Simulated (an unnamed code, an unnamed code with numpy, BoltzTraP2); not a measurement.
## Band extrema and thermoelectric coefficients of CdTe

Aim: where do the bands of CdTe have their extrema, how heavy are electrons and holes, and what Seebeck coefficient follows?

Program: the unnamed code. Level of theory: DFT LDA, scalar-relativistic, plane waves, PAW. Results are calculated unless marked as measured.

This is a report of a sequence of runs, with most program output left out.

The database entry behind the starting cell differs from later determinations by our own check (an axis about 1.1 % short against later determinations), so it need not match the best structure at ambient conditions.

## 1. The starting structure

The structure is cubic, space group F-43m (No. 216). The conventional cell has a = 6.410 Å, b = 6.410 Å, c = 6.410 Å, α = 90.00°, β = 90.00°, γ = 90.00°. Nearest to Cd lie 4 Te at 2.78 Å. Nearest to Te lie 4 Cd at 2.78 Å. Farther neighbours and most contacts between anions are not listed.

As a file:

```cif
data_structure
_symmetry_space_group_name_H-M 'F-43m'
_symmetry_Int_Tables_number 216
_cell_length_a 6.4100
_cell_length_b 6.4100
_cell_length_c 6.4100
_cell_angle_alpha 90.000
_cell_angle_beta 90.000
_cell_angle_gamma 90.000
_cell_volume 263.37
loop_
_atom_site_label
_atom_site_type_symbol
_atom_site_symmetry_multiplicity
_atom_site_Wyckoff_symbol
_atom_site_fract_x
_atom_site_fract_y
_atom_site_fract_z
_atom_site_occupancy
Cd1 Cd 4 a 0.00000 0.00000 0.00000 1
Te1 Te 4 c 0.25000 0.25000 0.25000 1
```

## 2. A first look on a coarse mesh

A cheap first run: it tells metal from semiconductor and sets the mesh and the occupations of what follows.

input.yaml reads:

```yaml
crystal:
  lattice:
    - [0.0, 3.205, 3.205]
    - [3.205, 0.0, 3.205]
    - [3.205, 3.205, 0.0]
  atoms:
    - { symbol: Cd, position: [0.0, 0.0, 0.0] }
    - { symbol: Te, position: [0.75, 0.75, 0.75] }
kpoints:
  mp_grid: { grid: [6, 6, 6] }
hamiltonian:
  xc: lda
scf:
  occupations: { method: gaussian, width: 0.05 }
output:
  forces: true
  stress: true
  eigenvalues: true
```

Launch:

```bash
dft run input.yaml --threads 4 --pin off --max-ram 9216MiB --backend cpu --events-out ev --progress --plain --runs-dir out
```

Run time: 0.54 s. Hardware: 4 threads of Intel Xeon Platinum 8488C (Sapphire Rapids), shared host; peak memory 0.39 GiB.

Numbers from this step:

- free energy: -14945.8042 eV
- pressure: -0.008736 GPa
- energy per atom: -7472.9021 eV
- volume per atom: 32.92 Å³
- VBM k: 0, 0, 0
- CBM k: 0, 0, 0
- gap on the ground-state mesh: 0.6087 eV
- direct gap on the ground-state mesh: 0.6087 eV

The cell starts near rest (0.0 GPa), and the mesh shows a gap of 0.61 eV.

## 3. The cell as tabulated

The cell keeps its given size, so that the results do not carry the functional's error in volume. Symmetry or small forces leave the ions in place.

input.yaml, the sections that differ from step 2:

```yaml
kpoints:
  mp_grid: { grid: [8, 8, 8] }
scf:
  occupations: { method: gaussian, width: 0.02 }
output:
  forces: true
  stress: true
  eigenvalues: true
  populations: true
  write_density: true
  write_potential: true
  elf: true
  volumetric_format: npy
# crystal, hamiltonian: as in step 2
```

The job ended after 0.98 s (4 threads; peak memory 0.45 GiB; 3.2 s of CPU time).

Numbers from this step:

* free energy: -14945.8109 eV
* pressure: -0.02861 GPa
* energy per atom: -7472.9054 eV
* gap on the ground-state mesh: 0.6112 eV
* direct gap on the ground-state mesh: 0.6112 eV

Valence density in the ac plane of a cell with a along [110], b along [-110] and c along [001] of the cube at fractional y = 0.000, with atoms of Cd and Te within 0.2 Å of it. It is the smooth field of the valence electrons, not physical close to the nuclei.

Ten steps, logarithmic in the rise over the least value, from '_' (0 e/Å³) to '@' (22 e/Å³), each cell a mean:
```
@@##==..__________..==##@@%%**::..________..::**%%
**++::..__________..::++****--..____________..--**
::::..______________..::::::..________________..::
__________________________________________________
__________________________________________________
__________________________________________________
__________________________________________________
__________________________________________________
____________..______________________....__________
________..::::::..______________....::::....______
______..::====--::..__________....--====--....____
____..::==##%%**==::..________..::++####++::..____
____..::++%%@@%%++::..______....--**@@%%**--....__
......::==##%%##==::..........::--++####++--......
==--::::::==++==::::::--====::::::--====--::::::==
%%**--....::::::..::--**%%##++::..::::::::..::++##
@@%%==..............==%%@@@@**--............--**@@
```
Columns run along a (9.1 Å), rows up along c (6.4 Å), edges of the conventional cell, whose origin can differ from the input's. Atoms in or near the plane, at fractional coordinates: Cd at (0.50, 0.00), Cd at (0.00, 0.00), Te at (0.75, 0.25), Te at (0.25, 0.25).

Electrostatic potential energy in the ac plane of a cell with a along [110], b along [-110] and c along [001] of the cube at fractional y = 0.000, with atoms of Cd and Te within 0.2 Å of it. With pseudopotentials it is smooth inside the atoms' cores, unlike the true potential.

Ten even steps from '_' (-19 eV) to '@' (29 eV), each cell a mean:
```
____::++********++==..________--++********++--____
__..--++**********++--..____::==++********++==::__
--==++**************++==----==++************++==--
++++******************++++++********************++
**************************************************
**************************************************
**************************************************
**************************************************
**********++++++********************++++**********
******++++==--==++**************++==----==++******
******++::::::::--++**********++==::::::::==++****
****++--::##@@##::==++********++::==@@%%==::++****
****++----@@@@@@----++******++==..##@@@@**::==++**
++++++--::##@@##::--++++++++++==::==@@@@==::++++++
..--====::::--::::====::..::--==--::::::::====--::
____::==++==--==++==::______..==++==----==++==..__
____..==++++++++++==..________--++++++++++++--____
```
Columns run along a (9.1 Å; values clipped at the 3rd and 97th percentile), rows up along c (6.4 Å), edges of the conventional cell, whose origin can differ from the input's. Atoms in or near the plane, at fractional coordinates: Cd at (0.50, 0.00), Cd at (0.00, 0.00), Te at (0.75, 0.25), Te at (0.25, 0.25).

ELF in the ac plane of a cell with a along [110], b along [-110] and c along [001] of the cube at fractional y = 0.000, with atoms of Cd and Te within 0.2 Å of it. It is the smooth field of the valence electrons, not physical close to the nuclei.

Values, 9 rows by 16 columns, each cell a mean:
```
0.57 0.33 0.18 0.17 0.18 0.17 0.26 0.51 0.57 0.33 0.18 0.17 0.18 0.17 0.26 0.51
0.21 0.17 0.10 0.03 0.02 0.07 0.16 0.20 0.21 0.17 0.10 0.03 0.02 0.07 0.16 0.20
0.10 0.07 0.03 0.01 0.01 0.02 0.06 0.09 0.10 0.07 0.03 0.01 0.01 0.02 0.06 0.09
0.02 0.02 0.03 0.08 0.09 0.05 0.02 0.02 0.02 0.02 0.03 0.08 0.09 0.05 0.02 0.02
0.01 0.09 0.31 0.49 0.51 0.38 0.14 0.02 0.01 0.09 0.31 0.49 0.51 0.38 0.14 0.02
0.06 0.36 0.57 0.46 0.43 0.56 0.47 0.12 0.06 0.36 0.57 0.46 0.43 0.56 0.47 0.12
0.16 0.50 0.52 0.13 0.07 0.42 0.58 0.23 0.16 0.50 0.52 0.13 0.07 0.42 0.58 0.23
0.27 0.32 0.57 0.37 0.31 0.54 0.41 0.25 0.27 0.32 0.57 0.37 0.31 0.54 0.41 0.25
0.67 0.34 0.34 0.57 0.58 0.43 0.27 0.58 0.67 0.34 0.34 0.57 0.58 0.43 0.27 0.58
```
Columns run along a (9.1 Å), rows up along c (6.4 Å), edges of the conventional cell, whose origin can differ from the input's. Atoms in or near the plane, at fractional coordinates: Cd at (0.50, 0.00), Cd at (0.00, 0.00), Te at (0.75, 0.25), Te at (0.25, 0.25).

## 4. Bands over the whole zone

A mesh of 18×18×18 points at fixed density shows where the extrema lie and feeds the interpolation.

input.yaml, the sections that differ from step 3:

```yaml
kpoints:
  mp_grid: { grid: [8, 8, 8] }
  band_path:
    path:
      - [[0.0, 0.0, 0.0], [-0.5, -0.5, 0.0], [-0.375, -0.375, 0.25]]
      - [[-0.375, 0.0, 0.375], [0.0, 0.0, 0.0], [0.0, 0.0, 0.5], [-0.5, -0.25, 0.25], [-0.5, -0.5, 0.0]]
    npoints: 8
scf:
  occupations: { method: gaussian, width: 0.01 }
  n_extra_bands: 8
output:
  eigenvalues: true
  boltztrap: { nscf_kmesh: [18, 18, 18] }
checkpoint:
  read: start.run
  write: ck
  compress: false
  write_wavefunctions: false
  write_every: 100000
# crystal, hamiltonian: as in step 3
```

Wall time 4.4 s (4 threads); peak memory 0.49 GiB; 17 s of CPU time.

Electronic bands along the path, in eV, zero at the Fermi level of the run; v1 is the highest filled band, c1 the lowest empty one:

```csv
point,v3,v2,v1,c1,c2,c3,c4
Γ,-0.31,-0.31,-0.31,0.31,4.21,4.21,4.21
halfway,-3.11,-1.48,-1.48,2.56,2.86,6.15,6.15
X,-4.84,-2.30,-2.30,2.08,2.25,8.48,8.86
halfway,-4.81,-2.62,-2.21,2.23,2.81,7.75,8.20
U,-4.75,-3.05,-1.96,2.44,4.14,6.97,7.16
jump to K,-4.75,-3.05,-1.96,2.44,4.14,6.97,7.16
halfway,-3.48,-1.92,-0.79,2.46,4.47,4.95,5.02
Γ,-0.31,-0.31,-0.31,0.31,4.21,4.21,4.21
halfway,-3.19,-0.77,-0.77,1.56,4.78,4.78,4.96
L,-4.99,-1.14,-1.14,1.37,4.82,4.82,6.56
halfway,-4.79,-2.52,-1.67,2.87,4.15,5.63,6.85
W,-4.72,-2.79,-2.68,3.96,4.25,5.16,5.88
halfway,-4.79,-2.55,-2.50,2.82,2.93,7.12,7.20
X,-4.84,-2.30,-2.30,2.08,2.25,8.48,8.86
```

On this path the gap is direct, 0.61 eV, with the valence top at Γ and the conduction bottom at Γ.

## 5. Curvature at the band edges

Central differences along 13 directions give the curvature at each extremum. Two step lengths are used, which the caption names.

input.yaml, the sections that differ from step 4:

```yaml
kpoints:
  mp_grid: { grid: [8, 8, 8] }
output:
  eigenvalues: true
  eigenstates:
    kpoints:
      - [0.0, 0.0, 0.0]
      - [0.0, 0.004080733, 0.004080733]
      - [0.004080733, 0.0, 0.004080733]
      - [0.004080733, 0.004080733, 0.0]
      - [0.002885514, 0.002885514, 0.005771028]
      - [-0.002885514, 0.002885514, 0.0]
      - [0.002885514, 0.005771028, 0.002885514]
      - [-0.002885514, 0.0, 0.002885514]
      [... 98 more points cut here ...]
# crystal, hamiltonian, scf, checkpoint: as in step 4
```

It took 2.5 s on 4 threads; peak memory 0.43 GiB.

Numbers from this step:

* gap: 0.6112 eV
* least direct gap at the extrema: 0.6112 eV

Principal masses from central differences at 0.008 and 0.03 1/Å; none where several bands meet, where no mass tensor could be fitted or where the gap at the point is too small for a parabola. Band extrema:

```csv
band,point,k1,k2,k3,valleys in the zone,degeneracy,E - E_VBM (eV),direct gap there (eV),m1 (m_e),m2 (m_e),m3 (m_e),DOS mass of one valley (m_e),conductivity mass (m_e),non-parabolicity (1/eV)
conduction,Γ,0,0,0,1,1,0.6112,0.6112,0.0501,0.0501,0.0501,0.0501,0.0501,1.6
valence,Γ,0,0,0,1,3,0,0.6112,-,-,-,-,-,-
```

Cartesian directions of the cell. Directional masses, by row:

```csv
band,point,branch from the edge,offset from the edge (eV),m along 100 (m_e),m along 010 (m_e),m along 001 (m_e),m along 110 (m_e),m along 101 (m_e),m along 011 (m_e),m along 111 (m_e)
conduction,Γ,1,0,0.0501,0.0501,0.0501,0.0501,0.0501,0.0501,0.0501
valence,Γ,1,0,0.48,0.48,0.48,2.49,2.49,2.49,1.04
valence,Γ,2,0,0.48,0.48,0.48,0.48,0.48,0.48,1.04
valence,Γ,3,0,0.0507,0.0507,0.0507,0.0468,0.0468,0.0468,0.0456
```

The band alignment (eV, zero at the valence-band maximum):

```csv
,energy (eV)
conduction Γ,0.61
valence Γ,0.00
valence Γ,0.00
valence Γ,0.00
```

The refined gap is 0.611 eV, within a few meV of the value on the ground-state mesh. The valence top is threefold here, which spin–orbit coupling would split.

## 6. Boltzmann transport at constant relaxation time

Boltzmann transport with one relaxation time: doping only moves the chemical potential, and τ drops out of the Seebeck and Hall coefficients.

This step: DFT LDA, scalar-relativistic, plane waves, PAW (unnamed code with numpy post-processing).

Numbers from this step:

```
hole density-of-states mass at 300 K     : 1.45 m_e, all valleys
electron density-of-states mass at 300 K : 0.0623 m_e, all valleys; rough where light
gap used                                 : 0.6112 eV
```

Rigid bands, constant relaxation time; rows that the mesh does not resolve are left out; x, y and z agree. Transport, by row:

```csv
T (K),"doping (cm^-3, + holes)",mu - E_VBM (eV),S x (uV/K),sigma/tau x (1/(Ω m s)),kappa_e/tau x (W/(m K s)),S² sigma/tau x (W/(m K² s)),"R_H, B along z (cm³/C)",Lorenz number (1e-8 V²/K²),conductivity mass (m_e),minority/majority carriers,mean S with tau ~ 1/DOS (uV/K)
300,-1.00e21,1.855,-37.7,8.49e19,6.18e14,1.20e11,-0.00472,2.42,0.332,3.00e-33,-7
300,-3.00e20,1.612,-16.2,2.82e19,2.18e14,7.41e9,-0.0178,2.58,0.3,1.20e-28,15.6
300,-1.00e20,1.282,-16.8,1.45e19,1.06e14,4.09e9,-0.0604,2.44,0.195,1.30e-22,5.8
300,-3.00e19,1.008,-24.8,6.77e18,4.90e13,4.15e9,-0.208,2.41,0.125,1.70e-17,-5
300,1.00e17,0.1572,758.1,5.29e15,2.91e10,3.04e9,78.9,1.83,0.533,9.20e-8,702.4
300,1.00e18,0.0975,559.8,5.29e16,2.91e11,1.66e10,7.88,1.83,0.533,9.20e-10,504.6
300,3.00e18,0.0688,465.5,1.59e17,8.74e11,3.44e10,2.62,1.83,0.532,1.00e-10,410.8
300,1.00e19,0.0363,362.7,5.32e17,2.92e12,6.99e10,0.778,1.83,0.53,8.60e-12,310
300,3.00e19,0.0043,270.5,1.61e18,8.84e12,1.18e11,0.252,1.83,0.525,8.30e-13,223.2
300,1.00e20,-0.0389,173.2,5.48e18,3.07e13,1.65e11,0.071,1.87,0.514,4.70e-14,138.5
300,3.00e20,-0.0997,95,1.64e19,1.03e14,1.48e11,0.0221,2.08,0.515,1.50e-15,68.2
300,1.00e21,-0.2264,46.3,5.03e19,3.55e14,1.08e11,0.00599,2.35,0.561,3.30e-18,26.7
600,-3.00e20,1.59,-43.9,2.85e19,5.11e14,5.51e10,-0.018,2.99,0.296,2.00e-14,26.9
600,-1.00e20,1.273,-34.1,1.43e19,2.10e14,1.66e10,-0.0612,2.45,0.197,2.70e-11,9.1
600,-3.00e19,0.9964,-52.3,6.58e18,9.18e13,1.80e10,-0.212,2.33,0.128,1.90e-8,-10.1
600,-1.00e19,0.8203,-89.6,2.90e18,3.74e13,2.32e10,-0.638,2.15,0.0974,1.70e-6,-31.5
600,-1.00e18,0.6134,-237.1,3.61e17,4.11e12,2.03e10,-6.37,1.9,0.0781,9.40e-4,-182.3
600,-1.00e17,0.4881,-400.2,4.17e16,1.16e12,6.68e9,-55.9,4.64,-,0.096,-365.8
600,1.00e17,0.367,240.9,9.98e15,3.15e12,5.80e8,-75.1,52.5,-,0.098,-546.9
600,1.00e18,0.2531,629.5,5.39e16,1.13e12,2.14e10,6.38,3.5,0.523,0.0012,-20.7
600,3.00e18,0.1961,545.8,1.60e17,1.88e12,4.78e10,2.27,1.96,0.527,1.30e-4,389.7
600,1.00e19,0.133,443.5,5.34e17,5.71e12,1.05e11,0.684,1.78,0.528,1.20e-5,387.7
600,3.00e19,0.0736,349.7,1.60e18,1.71e13,1.96e11,0.227,1.78,0.528,1.30e-6,304.1
600,1.00e20,0.0027,248.7,5.33e18,5.84e13,3.30e11,0.0667,1.82,0.528,9.50e-8,206.5
600,3.00e20,-0.0781,162.5,1.58e19,1.84e14,4.17e11,0.0214,1.95,0.535,6.70e-9,123.5
600,1.00e21,-0.2163,88.7,4.96e19,6.50e14,3.90e11,0.00584,2.19,0.568,1.40e-10,55.1
900,-1.00e20,1.255,-54.4,1.40e19,3.25e14,4.15e10,-0.0624,2.58,0.201,2.40e-7,10.2
900,-3.00e19,0.9764,-79.8,6.29e18,1.28e14,4.01e10,-0.217,2.26,0.134,2.90e-5,-17.7
900,-1.00e19,0.7933,-129.3,2.68e18,5.00e13,4.48e10,-0.654,2.07,0.105,9.20e-4,-60.1
900,-3.00e18,0.6524,-203.9,9.34e17,1.95e13,3.88e10,-2.13,2.31,0.0922,0.019,-141.6
900,-1.00e18,0.5629,-254.2,3.85e17,1.67e13,2.49e10,-5.26,4.82,-,0.15,-217.3
900,-1.00e17,0.4952,-219.2,1.94e17,2.52e13,9.31e9,-9.45,14.4,-,0.81,-283.3
900,1.00e17,0.4787,-181.5,1.68e17,2.84e13,5.54e9,-10.2,18.8,-,0.81,-300.1
900,1.00e18,0.4159,112.1,1.27e17,3.70e13,1.59e9,-7.3,32.5,-,0.17,-360.1
900,3.00e18,0.3425,443.4,1.85e17,2.73e13,3.64e10,-0.0482,16.4,0.469,0.025,-385
900,1.00e19,0.2503,478.2,5.27e17,1.70e13,1.20e11,0.56,3.6,0.536,0.0024,-110.8
900,3.00e19,0.1632,398.9,1.55e18,2.81e13,2.47e11,0.21,2.01,0.544,2.60e-4,233.7
900,1.00e20,0.0629,298.7,5.15e18,8.60e13,4.60e11,0.0631,1.85,0.547,2.10e-5,240.6
900,3.00e20,-0.0417,209.8,1.52e19,2.62e14,6.71e11,0.0205,1.91,0.554,1.90e-6,162.9
900,1.00e21,-0.1981,125.4,4.85e19,9.10e14,7.63e11,0.00566,2.08,0.581,7.40e-8,82.5
```

Mean of the diagonal. The Seebeck coefficient by p-type doping:

```csv
p-type doping (cm^-3),300 K (μV/K),600 K (μV/K),900 K (μV/K)
1.0e17,758,241,-182
1.0e18,560,630,112
3.0e18,466,546,443
1.0e19,363,444,478
3.0e19,270,350,399
1.0e20,173,249,299
3.0e20,95,162,210
1.0e21,46.3,88.7,125
```

(Part 1 of 2 ends here.)

[Launcher and loader lines and one remark on files are left out of these logs.]

[Logs are printed without paths, hosts, clocks, repeated set-up lines and the standing remarks that a program may print on its own settings, such as how far it seeks lower states.]

[Hosts, paths, dates, database ids (printed as entryN), source tags and the programs' standing remarks are cut or masked in the printed files.]
